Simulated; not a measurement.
# SiC (F-43m): Te_C, q = +1, part 2 of 2

Wanted: the geometry of Te_C at charge +1 in SiC (F-43m), and the states that it brings. We take a cell of 54 host atoms with 1 C taken out and 1 Te put in.

Plane-wave PAW DFT, r2SCAN; relaxation and single points of a defect supercell at fixed charge in a uniform background.

So far: Starting point; Geometry, r2SCAN.

## 3. Levels and charges at this geometry

Level of this step: plane-wave PAW DFT, r2SCAN; single point of a charged defect supercell on the structure relaxed with r2SCAN; PAW set soft_1.

This run also reports how far each state near the gap is spread, and the spin density at the nuclei.

The input, qp1_M1.point/input.yaml:

```yaml
crystal:
  checkpoint: "../qp1_M1.relax.run"
  host: checkpoint
total_charge: 1
basis:
  ecutwfc: 500
  xc_grid: 2
hamiltonian:
  xc: r2scan
  pseudopotentials: { kind: paw, paw: { folder: soft_1 } }
kpoints:
  mp_grid: { grid: [2, 2, 2], shift: [0.5, 0.5, 0.5] }
magnetization:
  spin_polarized: true
  initial_magnetization: 1
  spin_locking: { lock_magnetization: hard }
scf:
  occupations: { method: fixed }
  max_iter: 100
output:
  forces: true
  eigenvalues: true
  charged_corrections:
    epsilon: 7.06
    static_epsilon: 10.43
    defect_position: [0.416667, 0.416667, 0.416667]
  eigenstates: { localisation: true }
  populations: true
  efg: {}
checkpoint:
  read: "../qp1_M1.relax.run"
  write: "../qp1_M1.point.run"
  compress: false
  write_wavefunctions: false
  write_every: 100000
```

Run with:

```
> dft run input.yaml --threads 4 --pin off --max-ram 7536MiB --backend cpu --events-out ev --progress --plain --runs-dir out
```

Numbers of over 12 decimals in the logs are rounded to 6 here.

Output:

```text
[...]
Warning: the atoms were moved onto the symmetric positions of the space group found under crystal.symmetry.tolerance 1.0e-5 (fractional; [...]
Warning: at least one further symmetry operation maps every atom of the structure, as the run holds it, onto an atom to within 2.17e-5 (fractional), and is not used: no operation is sought that the atoms, as the run holds them, miss by more than 2.00e-5, [...]
[...]
Warning: checkpoint.read: the run can stay near the saved state's solution: 28 site(s) moved relative to the saved geometry (max |Δs| = 4.535e-6 fractional); [...]
crystal.checkpoint: the structure is that of <dir>, a `relax` run, at its step 8: its result, under r2scan at a charge of 1 e; 54 atoms read, 0 with a starting moment; crystal.structure_sha256 for this input is
Te: output.efg is read without spin–orbit coupling, which moves field gradients at and beside such atoms by some per cent and up to a factor of two; PAW files take it under magnetization.noncollinear and magnetization.spin_orbit
[...]
Crystal: 54 atoms, lattice volume = 558.142 Å³
Basis set: ecut = 500 eV, 14163 PW (Γ), exchange–correlation on 144×144×144 points (8 copies of the dense FFT grid, shifted against one another)
Bands: 168, of which v1, the nominal top of the filled ones, is band 114 counted from 1 (113 counted from 0)
Symmetry: 2 space group operations
[...]
k-points: 3 of 8 (time reversal used)
[...]
Starting moments: Σ|m| = 1 μB on 54 of 54 sites; this step starts from the density that it was given
[...]
SCF iter   1: F=—  HF=-30812.602954 eV  |F-HF|=—  |Δ(HF+E_count)|=         —  Δρ=7.53e-7 (↑7.49e-7 ↓7.53e-7)  dr2=1.20e-8  dr2_τ=9.74e-9  dr2_m=6.78e-11  M=1.000 μB ∫|m|=1.074 μB  β_m=1.20  ethr=1.68e-7  ⟨swp⟩=4.0  Hψ=6713  notcnv=0  defer=312
eigensolver tolerance schedule: the retry pair's looser diagonalisation over-reported the residual by 31845.48 of it (diagonalisation noise at an unbounded share of the residual, at the tolerance the schedule requests for it); [...]
[...]
SCF iter   2: F=—  HF=-30812.602724 eV  |F-HF|=—  |Δ(HF+E_count)|=   2.29e-4  Δρ=4.00e-7 (↑4.00e-7 ↓3.91e-7)  dr2=3.40e-9  dr2_τ=8.17e-11  dr2_m=9.04e-12  M=1.000 μB ∫|m|=1.074 μB  β_m=1.20  ethr=5.28e-12  ⟨swp⟩=19.2  Hψ=8125  notcnv=0  κ⁻¹=1.0e0(r=1)
SCF iter   3: F=-30812.602724 eV  HF=-30812.602724 eV  |F-HF|=6.55e-10  |Δ(HF+E_count)|=  3.86e-10  Δρ=3.12e-7 (↑3.12e-7 ↓2.99e-7)  dr2=2.02e-9  dr2_τ=4.40e-12  dr2_m=1.39e-12  M=1.000 μB ∫|m|=1.074 μB  ethr=1.50e-12  ⟨swp⟩=1.0  Hψ=1759  notcnv=0
SCF 1 converged in 3 iterations: F = -30812.602724 eV  dr2 = 2.02e-9
[...]
this state was not tested for a lower state beside it, because the mixer in use, unlike msr1, does not test its closes by its own steps (another_mixer; see scf.mixing.algorithm and scf.lower_state_search)
SCF converged after 3 iterations
Magnetization: 1.0000 μB (114.0000 up, 113.0000 down)
Absolute magnetization: 1.0751 μB (∫|ρ↑−ρ↓|, with the PAW one-centre terms)
[...]
Per-site moments (μB) at R_I (Å): [(0.00284462, 0.777284), (0.00589434, 0.779144), (0.00431415, 0.763424), [... 51 left out ...]
Free energy (F): -30812.602724 eV
[...]
Internal energy: -30812.602724 eV  (E = F + TS)
E sigma→0 (E₀):  -30812.602724 eV
Fermi energy:    11.918581 (↑ 11.923986, ↓ 9.984981) eV
[...]
--- Forces (eV/Å), atoms counted from 1 ---
  atom   1  Si     0.00140638     0.00140638     0.00051858
  atom   2  C      0.00027050     0.00027050     0.00010550
  [... 13 atoms left out ...]
  atom  16  C     -0.00160984     0.00054285     0.00196815
  [... 10 atoms left out ...]
  atom  27  Si    -0.00517733    -0.00517733    -0.00528808
  atom  28  Te     0.00803851     0.00803851     0.01085185
  atom  29  Si    -0.00169306    -0.00169306     0.00131454
  [... 2 atoms left out ...]
  atom  32  C      0.00143240     0.00046700    -0.00155510
  atom  33  Si    -0.00291096     0.00262731    -0.00276074
  [... 6 atoms left out ...]
  atom  40  C      0.00054285    -0.00160984     0.00196815
  [... 3 atoms left out ...]
  atom  44  C      0.00046700     0.00143240    -0.00155510
  atom  45  Si     0.00262731    -0.00291096    -0.00276074
  atom  46  C     -0.00135971    -0.00047097    -0.00054801
  [... 8 atoms left out ...]
  max |Σ_I F_I| component: 7.14e-4 eV/Å
--- PAW observables at the nuclei: V_zz in 10²¹ V/m², potentials from the cell's mean, atoms counted from 1 ---
  [... 30 lines on atoms farther from the defect left out ...]
  atom  16  C  V_zz =    +0.915239   η = 0.9483   by run symmetry: allowed
            electrostatic potential = -419.241218 V   contact ρ = 865.583189 e/Å³   contact ρ_s (e/Å³): all electrons +0.100582, valence +0.092060
  [... 20 lines on atoms farther from the defect left out ...]
  atom  27  Si V_zz =    +5.311232   η = 0.0000   by run symmetry: allowed
[...]
atom  28  Te V_zz =    +0.057660   η = 0.0347   by run symmetry: allowed
[...]
atom  29  Si V_zz =    +5.415339   η = 0.0019   by run symmetry: allowed
[...]
atom  32  C  V_zz =    +0.915257   η = 0.9481   by run symmetry: allowed
[...]
atom  33  Si V_zz =    +5.415985   η = 0.0020   by run symmetry: allowed
[...]
atom  40  C  V_zz =    +0.915239   η = 0.9483   by run symmetry: allowed
[...]
atom  44  C  V_zz =    +0.915257   η = 0.9481   by run symmetry: allowed
[...]
atom  45  Si V_zz =    +5.415985   η = 0.0020   by run symmetry: allowed
[...]
atom  46  C  V_zz =    +0.888504   η = 0.7750   by run symmetry: allowed
[...]
--- Charged-cell corrections in eV (Makov–Payne, q = +1.000 e, ε = 7.060 of the electrons, 10.430 with the ions) ---
[...]
E_corr1          = +0.357746  (monopole, q²α_M/2εL)
  F Makov-Payne    = n/a  (the rows are of the electrons' constant alone; dft place-levels tells what screens the charge)
[...]
--- Band table (eV; the first three rows and the last of 6) ---
[...]
[... further k-points left out ...]
--- Löwdin populations: 54 sites ---
  site symbol       q [e]    m [muB]
     0     Si      2.9399     0.0150
     1      C      4.9701     0.0123
  [... 13 atoms left out ...]
    15      C      4.9722     0.0029
  [... 10 atoms left out ...]
    26     Si      3.1384     0.0820
    27     Te     15.3325     0.0188
    28     Si      3.1302     0.0499
  [... 2 atoms left out ...]
    31      C      4.9722     0.0029
    32     Si      3.1302     0.0499
  [... 6 atoms left out ...]
    39      C      4.9722     0.0029
  [... 3 atoms left out ...]
    43      C      4.9722     0.0029
    44     Si      3.1302     0.0499
    45      C      4.9739     0.0098
  [... 8 atoms left out ...]
  spilling = 0.010558 (of n_electrons = 227.000000)
```

Run time: 50 s. Hardware: 4 threads of Arm Neoverse V2, shared host; peak memory 2.8 GiB; 3.3 min of CPU time.

Reading the cycles: dr2 is the Hartree energy of the density residual (eV), the measure of convergence; HF is the Harris–Foulkes estimate of the energy, which meets the free energy F at convergence.

States next to the filling edge at the first k-point, on the run's own zero (eigenstates.tsv). The participation number counts the atoms that a state is spread over, of 54; bands count from 0.

```
spin  band  energy (eV)  occupation  participation  largest share on  share
down   107        9.130        1.00           34.6               C18   0.06
down   108        9.377        1.00           18.3              Te28   0.14
down   109        9.473        1.00           31.7              Te28   0.06
down   110        9.473        1.00           31.7              Te28   0.06
down   111        9.985        1.00           22.8              Te28   0.11
down   112        9.985        1.00           22.8              Te28   0.11
down   113       12.271        0.00           37.9              Si27   0.08
down   114       12.553        0.00           39.5              Si33   0.06
down   115       12.553        0.00           39.5              Si29   0.07
down   116       13.311        0.00           44.1              Si27   0.05
down   117       13.405        0.00           43.6              Si33   0.04
  up   108        9.357        1.00           18.4              Te28   0.14
  up   109        9.464        1.00           31.7               C52   0.06
  up   110        9.464        1.00           31.7              Te28   0.06
  up   111        9.976        1.00           22.7              Te28   0.11
  up   112        9.976        1.00           22.7              Te28   0.11
  up   113       11.924        1.00           31.9              Si27   0.10
  up   114       12.390        0.00           36.6              Si33   0.06
  up   115       12.390        0.00           36.6              Si29   0.08
  up   116       13.038        0.00           36.1              Si27   0.08
  up   117       13.321        0.00           43.5              Si33   0.04
  up   118       13.321        0.00           43.5              Si29   0.05
```

Löwdin populations of the atoms near the centre, and their excess over far atoms of the same element, which can also hold differences between inequivalent host sites (the log counts sites from 0):

```
atom  distance from the centre (Å)  electrons  excess
Te28                          0.02     15.333       -
Si45                          2.31      3.130   0.189
Si33                          2.31      3.130   0.189
Si29                          2.31      3.130   0.189
Si27                          2.35      3.138   0.197
 C44                          3.13      4.972   0.006
 C32                          3.13      4.972   0.006
 C40                          3.13      4.972   0.006
```

The atoms' spheres hold 0.19 of the 1 μB, none over 0.02 μB.

Isotropic hyperfine couplings from the contact spin densities (Fermi contact term with core polarisation, no dipolar part), the largest:

```
atom  isotope  distance from the centre (Å)  contact spin density (e/Å³)  A (MHz)
Te28    125Te                          0.02                         4.11   -865.9
Si27     29Si                          2.35                        0.289    -38.1
 C10      13C                          3.13                        0.171     28.5
 C22      13C                          3.13                        0.171     28.5
 C26      13C                          3.13                        0.171     28.5
 C34      13C                          3.13                        0.170     28.3
 C46      13C                          3.13                        0.170     28.3
 C30      13C                          3.13                        0.170     28.2
  C2      13C                          5.33                        0.155     25.8
 C14      13C                          4.36                        0.130     21.6
```

From the caveats of place-levels on the r2SCAN run of this state at a 2×2×2 shifted mesh, each cut to its opening words:

- charge +1 (1 μB): it parts from the run at its places by a charge that spreads by about 2.5 Å along one vector (1.3 Å or more is wide), by its potential at epsilon 7.06, taken [...]
- charge +1 (1 μB): flagged: stability check not made

## 4. Outcome

```yaml
charge: +1
total_moment: 1.00 μB, locked in the input
energy_gained_in_the_first_finished_relaxation_of_this_state_as_set_up: 19.85 eV, from the randomly displaced start
largest_displacement_from_the_ideal_sites: 0.46 Å
neighbours_of_te28: Si 2.32, Si 2.32, Si 2.32, Si 2.33, C 3.12, C 3.12, C 3.12, C 3.13, C 3.13, C 3.13, C 3.13, C 3.13, C 3.13, C 3.15 Å
move_of_te28_off_its_site: 0.02 Å
states_at_the_filling_edge: highest filled above lowest empty
```

**Reading.** At charge +1 the cell relaxes by 19.85 eV from its start (a figure that depends in part on that start) in its first finished relaxation; after the last one (r2SCAN) atoms stand up to 0.46 Å from the ideal sites. place-levels (r2SCAN) holds charge +1 at 1 μB, and puts (+2/+1) at 1.31 eV and (+1/0) at 1.72 eV above the valence top, with a gap of 1.71 eV. The energy fell by 19.846 eV from the randomly displaced start; against the sites as typed, Si27 ends farthest off, by 0.46 Å, once the mean shift is taken out. Against a neutral run at the same places, place-levels reads the difference in charge as wide (2.46 Å where it is widest against the cell, wide from 1.31 Å); the carrier so read can be that of either run. Under r2SCAN at a 2×2×2 shifted mesh, the highest filled level lies above the lowest empty one, over k-points or spin channels, which fixed occupations don't describe. Under r2SCAN the spin or a carrier reads as spread out; as far as it is, those hyperfine couplings shrink as the cell grows and aren't those of a centre alone. Limits: r2SCAN makes the gap too small and tends to spread out bound carriers; spin–orbit coupling, which can matter with heavy atoms, is left out.

[Logs are printed without paths, hosts, clocks, repeated set-up lines and the standing remarks that a program may print on its own settings, such as how far it seeks lower states.]

[Hosts, paths, dates, database ids (printed as entryN), source tags and the programs' standing remarks are cut or masked in the printed files.]

[A defect's name tells the site on which it was built; relaxed atoms can leave that site.]

[For some hosts the program warned that the k-mesh of the response run may be too coarse for force constants and the static dielectric constant; such warnings are not shown here.]
